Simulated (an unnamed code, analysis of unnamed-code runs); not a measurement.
# Charge state −1 of Te_Si in Si (Fd-3m), part 2 of 2

One charge state (−1) of a substitutional impurity in Si (Fd-3m), run in a cell of 64 host atoms with 1 Si taken out and 1 Te put in.

unnamed code; plane-wave PAW DFT, PBE; relaxation and single points of a defect supercell at fixed charge in a uniform background.

So far: Set-up; Relaxation, PBE.

## Step 3: Levels and charges at this geometry

Level of this step: plane-wave PAW DFT, PBE; single point of a charged defect supercell on the structure relaxed with PBE (unnamed code).

The relaxed structure is kept and the sampling changed to a 2×2×2 shifted mesh. This run also reports how far each state near the gap is spread, and the spin density at the nuclei.

The sampling is now a 2×2×2 shifted mesh.

File qm1_M1.point/input.yaml:

```yaml
crystal:
  checkpoint: "../qm1_M1.relax_smeared.run"
  host: checkpoint
total_charge: -1
basis:
  ecutwfc: 420
  xc_grid: 2
hamiltonian:
  xc: pbe
kpoints:
  mp_grid: { grid: [2, 2, 2], shift: [0.5, 0.5, 0.5] }
magnetization:
  spin_polarized: true
  initial_magnetization: 1
  spin_locking: { lock_magnetization: hard }
scf:
  occupations: { method: fermi_dirac, width: 0.01 }
  max_iter: 80
output:
  forces: true
  eigenvalues: true
  charged_corrections:
    epsilon: 12.98
    static_epsilon: 12.98
    defect_position: [0.5, 0.5, 0.5]
  eigenstates: { localisation: true }
  populations: true
  efg: {}
checkpoint:
  read: "../qm1_M1.relax_smeared.run"
  write: "../qm1_M1.point.run"
  compress: false
  write_wavefunctions: false
  write_every: 100000
```

Command:

```
$ dft run input.yaml --threads 4 --pin off --max-ram 8478MiB --backend cpu --events-out ev --progress --plain --runs-dir out
```

Numbers of over 12 decimals in the logs are rounded to 6 here.

Log:

```text
[...]
crystal.checkpoint: the structure is that of <dir>, a `relax` run, at its step 10: its result, under pbe at a charge of -1 e; 64 atoms read, 0 with a starting moment; crystal.structure_sha256 for this input is
Te: output.efg is read without spin–orbit coupling, which moves field gradients at and beside such atoms by some per cent and up to a factor of two; PAW files take it under magnetization.noncollinear and magnetization.spin_orbit
[...]
Crystal: 64 atoms, lattice volume = 1309.210 Å³
Basis set: ecut = 420 eV, 25677 PW (Γ), exchange–correlation on 150×150×150 points (8 copies of the dense FFT grid, shifted against one another)
Bands: 199, of which v1, the nominal top of the filled ones, is band 135 counted from 1 (134 counted from 0)
Symmetry: 1 space group operations
[...]
k-points: 4 of 8 (time reversal used)
[...]
Stability of the state it starts from, as read at its close in the collinear treatment: not read negative (Ritz values of 1 − χ₀K, real part plus size of imaginary part, from 0.93 to 1.4, by its mixing steps under no symmetry); [...]
Starting moments: Σ|m| = 1 μB on 64 of 64 sites; this step starts from the density that it was given
[...]
iter 1 solved again at ethr=7.27e-5 eV; its pass at ethr=3.10e-3 eV (dr2=1.96e-1 eV) is discarded
SCF iter   1: F=—  HF=-47026.975697 eV  |F-HF|=—  |Δ(HF+E_count)|=         —  Δρ=1.58e-3 (↑1.58e-3 ↓1.41e-3)  dr2=1.89e-1  dr2_m=1.74e-3  M=1.000 μB ∫|m|=1.053 μB  β_m=0.30  ethr=7.27e-5  ⟨swp⟩=13.4  Hψ=11641  notcnv=0  defer=16
[...]
spin=Collinear: Resta preconditioning applied to the charge; magnetization (m = ρ↑ − ρ↓) channel mixes plain (no charge-response kernel on spin).
SCF iter   2: F=—  HF=-47026.957703 eV  |F-HF|=—  |Δ(HF+E_count)|=   1.80e-2  Δρ=1.18e-3 (↑1.18e-3 ↓1.04e-3)  dr2=1.06e-1  dr2_m=1.07e-3  M=1.000 μB ∫|m|=1.050 μB  β_m=0.65  ethr=7.03e-5  ⟨swp⟩=2.9  Hψ=1912  notcnv=0  defer=13
[...]
SCF iter   9: F=-47026.943474 eV  HF=-47026.943474 eV  |F-HF|=2.91e-10  |Δ(HF+E_count)|=   2.31e-8  Δρ=1.45e-7 (↑1.45e-7 ↓1.45e-7)  dr2=2.45e-9  dr2_m=2.79e-11  M=1.000 μB ∫|m|=1.040 μB  ethr=6.84e-12  ⟨swp⟩=3.0  Hψ=3350  notcnv=0
SCF 1 converged in 9 iterations: F = -47026.943474 eV  dr2 = 2.45e-9
[...]
SCF converged after 9 iterations
[...]
Magnetization: 1.0000 μB (135.0000 up, 134.0000 down)
Absolute magnetization: 1.0408 μB (∫|ρ↑−ρ↓|, with the PAW one-centre terms)
[...]
Per-site moments (μB) at R_I (Å): [(0.000879533, 0.980006), (0.00410196, 0.972667), (0.0041039, 0.972663), [... 61 left out ...]
Free energy (F): -47026.943474 eV
[...]
Internal energy: -47026.936055 eV  (E = F + TS)
E sigma→0 (E₀):  -47026.939765 eV
Entropy (-TS):   -0.007419 eV (-0.116 meV/atom)
Fermi energy:    7.064119 (↑ 7.064119, ↓ 6.897858) eV
[...]
--- Forces (eV/Å), atoms counted from 1 ---
  atom   1  Si    -0.04566236    -0.04547705     0.04478978
  atom   2  Si    -0.01384956     0.04892963    -0.07343954
  [... 13 atoms left out ...]
  atom  16  Si     0.15866552     0.15931227    -0.16090933
  [... 2 atoms left out ...]
  atom  19  Si     0.04845401    -0.16546594    -0.09495217
  [... 3 atoms left out ...]
  atom  23  Si     0.19255108    -0.15186970     0.15046198
  [... 10 atoms left out ...]
  atom  34  Si    -0.16441958     0.04926530    -0.09522307
  [... 3 atoms left out ...]
  atom  38  Si    -0.15124734     0.19337860     0.14999391
  [... 11 atoms left out ...]
  atom  50  Si     0.01263953     0.10488984    -0.10274320
  atom  51  Si     0.10373517     0.01185003    -0.10332709
  [... 5 atoms left out ...]
  atom  57  Te    -0.10945640    -0.11150291     0.10906558
  [... 2 atoms left out ...]
  atom  60  Si     0.10389838     0.10493072    -0.01310839
  atom  61  Si    -0.14810582    -0.14798385    -0.19146959
  [... 3 atoms left out ...]
  max |Σ_I F_I| component: 8.01e-7 eV/Å
--- PAW observables at the nuclei: V_zz in 10²¹ V/m², potentials from the cell's mean, atoms counted from 1 ---
  [... 30 lines on atoms farther from the defect left out ...]
  atom  16  Si V_zz =    +6.554996   η = 0.0009   by run symmetry: allowed
            electrostatic potential = -1358.056792 V   contact ρ = 12813.101641 e/Å³   contact ρ_s (e/Å³): all electrons +0.329750, valence +0.327477
  [... 4 lines on atoms farther from the defect left out ...]
  atom  19  Si V_zz =    +0.541637   η = 0.7121   by run symmetry: allowed
[...]
atom  23  Si V_zz =    +6.681198   η = 0.0178   by run symmetry: allowed
[...]
atom  34  Si V_zz =    +0.542478   η = 0.7136   by run symmetry: allowed
[...]
atom  38  Si V_zz =    +6.678699   η = 0.0183   by run symmetry: allowed
[...]
atom  50  Si V_zz =    +0.503521   η = 0.3510   by run symmetry: allowed
[...]
atom  51  Si V_zz =    +0.502197   η = 0.3550   by run symmetry: allowed
[...]
atom  57  Te V_zz =    -0.666377   η = 0.1526   by run symmetry: allowed
[...]
atom  60  Si V_zz =    +0.500269   η = 0.3588   by run symmetry: allowed
[...]
atom  61  Si V_zz =    +6.668257   η = 0.0185   by run symmetry: allowed
[...]
--- Charged-cell corrections in eV (Makov–Payne, q = -1.000 e, ε = 12.980) ---
[...]
E_corr1          = +0.143863  (monopole, q²α_M/2εL)
[...]
--- Band table (eV; the first three rows and the last of 8) ---
[...]
[... further k-points left out ...]
--- Löwdin populations: 64 sites ---
  site symbol       q [e]    m [muB]
     0     Si      3.9839     0.0046
     1     Si      3.9728     0.0153
  [... 13 atoms left out ...]
    15     Si      3.9924     0.0265
  [... 2 atoms left out ...]
    18     Si      3.9713     0.0153
  [... 3 atoms left out ...]
    22     Si      3.9806     0.0129
  [... 10 atoms left out ...]
    33     Si      3.9713     0.0153
  [... 3 atoms left out ...]
    37     Si      3.9806     0.0130
  [... 11 atoms left out ...]
    49     Si      3.9740     0.0180
    50     Si      3.9740     0.0180
  [... 5 atoms left out ...]
    56     Te     15.7080     0.0100
  [... 2 atoms left out ...]
    59     Si      3.9740     0.0180
    60     Si      3.9803     0.0130
  [... 3 atoms left out ...]
  spilling = 0.010184 (of n_electrons = 269.000000)
```

Elapsed: 3.6 min, on 4 threads of Arm Neoverse V2, shared host; peak memory 5.2 GiB.

Reading the cycles: dr2 is the Hartree energy of the density residual (eV), the measure of convergence; HF is the Harris–Foulkes estimate of the energy, which meets the free energy F at convergence.

Under PBE at a 2×2×2 shifted mesh the largest force component on this structure is 0.19 eV/Å, so it isn't at rest in these settings.

From eigenstates.tsv, first k-point; energies on the run's zero. The participation number counts the atoms that a state is spread over, of 64; bands count from 0.

```
spin  band  energy (eV)  occupation  participation  largest share on  share
down   128        5.357        1.00           54.4               Si1   0.04
down   129        5.358        1.00           53.4               Si1   0.04
down   130        5.383        1.00           53.1              Si17   0.03
down   131        5.826        1.00           63.0               Si9   0.02
down   132        5.827        1.00           63.2              Si17   0.02
down   133        6.720        1.00           34.9              Si23   0.07
down   134        7.076        0.00           62.8              Te57   0.02
down   135        7.105        0.00           63.3               Si6   0.02
down   136        7.331        0.00           50.6              Si61   0.06
down   137        7.425        0.00           55.0              Si16   0.05
down   138        7.437        0.00           57.1              Si23   0.04
  up   129        5.349        1.00           53.3              Si56   0.04
  up   130        5.374        1.00           53.1              Si17   0.03
  up   131        5.818        1.00           62.9               Si9   0.02
  up   132        5.819        1.00           63.2              Si17   0.02
  up   133        6.704        1.00           34.9              Si23   0.07
  up   134        7.028        0.97           62.8              Te57   0.02
  up   135        7.079        0.18           63.3               Si6   0.02
  up   136        7.308        0.00           51.2              Si61   0.06
  up   137        7.397        0.00           54.9              Si16   0.05
  up   138        7.413        0.00           57.6              Si23   0.04
  up   139        7.571        0.00           56.1              Si41   0.03
```

Valence electrons by atom (Löwdin), nearest atoms first, with the excess over far atoms of the same element, which can also hold differences between inequivalent host sites (the log counts sites from 0):

```
atom  distance from the centre (Å)  electrons  excess
Te57                          0.05     15.708       -
Si16                          2.68      3.992   0.016
Si61                          2.72      3.980   0.004
Si38                          2.72      3.981   0.004
Si23                          2.72      3.981   0.004
Si50                          3.90      3.974  -0.003
Si51                          3.90      3.974  -0.003
Si60                          3.90      3.974  -0.003
```

The atoms' spheres hold 0.23 of the 1 μB, none over 0.01 μB.

Isotropic hyperfine couplings from the contact spin densities (Fermi contact term with core polarisation, no dipolar part), the largest:

```
atom  isotope  distance from the centre (Å)  contact spin density (e/Å³)  A (MHz)
Si16     29Si                          2.68                        0.330    -43.4
Si32     29Si                          4.54                        0.296    -39.0
 Si8     29Si                          4.54                        0.296    -39.0
Si48     29Si                          4.54                        0.296    -39.0
Si56     29Si                          7.08                        0.231    -30.4
Si24     29Si                          5.96                        0.210    -27.6
Si64     29Si                          5.96                        0.210    -27.6
Si40     29Si                          5.96                        0.210    -27.6
Te57    125Te                          0.05                       -0.117     24.7
Si35     29Si                          6.68                        0.136    -18.0
```

From the caveats of place-levels on the PBE run of this state at a 2×2×2 shifted mesh, each cut to its opening words:

- charge −1 (1 μB): it parts from the run at its places by a charge that spreads by about 4.6 Å along one vector (1.9 Å or more is wide), by its potential at epsilon 12.98, taken [...]
- charge −1 (1 μB): a band-filling correction moves a carrier to the host's band edge, which changes its energy by -0.317 eV

## Step 4: Results

| Item | Value |
| --- | --- |
| charge | −1 |
| total moment | 1.00 μB, locked in the input |
| energy gained in the first finished relaxation of this state as set up | 3.14 eV, from the randomly displaced start |
| largest displacement from the ideal sites | 0.36 Å |
| neighbours of Te57 | Si 2.70, Si 2.71, Si 2.71, Si 2.73, Si 3.86, Si 3.86, Si 3.86 Å |
| move of Te57 off its site | 0.06 Å |
| states at the filling edge | filled in part |

**Reading.** At charge −1 the cell relaxes by 3.14 eV from its start (a figure that depends in part on that start) in its first finished relaxation; after the last one (PBE) atoms stand up to 0.36 Å from the ideal sites. place-levels (PBE) holds charge −1 at 1 μB, and puts (0/−1) at 0.65 eV (with band filling) above the valence top, with a gap of 0.61 eV. The energy fell by 3.142 eV from the randomly displaced start; against the sites as typed, Si23 ends farthest off, by 0.36 Å, once the mean shift is taken out. Against a neutral run at the same places, place-levels reads the difference in charge as wide (4.64 Å where it is widest against the cell, wide from 1.89 Å); the carrier so read can be that of either run. Under PBE at a 2×2×2 shifted mesh, some levels at the filling edge are filled in part, under a smearing of 0.01 eV. Under PBE at a 2×2×2 shifted mesh, the place-levels run that reads this state adds a band-filling term of -0.32 eV, which it does where it finds carriers beyond a band edge of the host. Under PBE the spin or a carrier reads as spread out; as far as it is, those hyperfine couplings shrink as the cell grows and aren't those of a centre alone. Keep in mind: PBE makes the gap too small and tends to spread out bound carriers; spin–orbit coupling, which can matter with heavy atoms, is left out; force components of up to 0.19 eV/Å remain in a run at the final settings.

[Logs are printed without paths, hosts, clocks, repeated set-up lines and the standing remarks that a program may print on its own settings, such as how far it seeks lower states.]

[Hosts, paths, dates, database ids (printed as entryN), source tags and the programs' standing remarks are cut or masked in the printed files.]

[A defect's name tells the site on which it was built; relaxed atoms can leave that site.]

[For some hosts the program warned that the k-mesh of the response run may be too coarse for force constants and the static dielectric constant; such warnings are not shown here.]
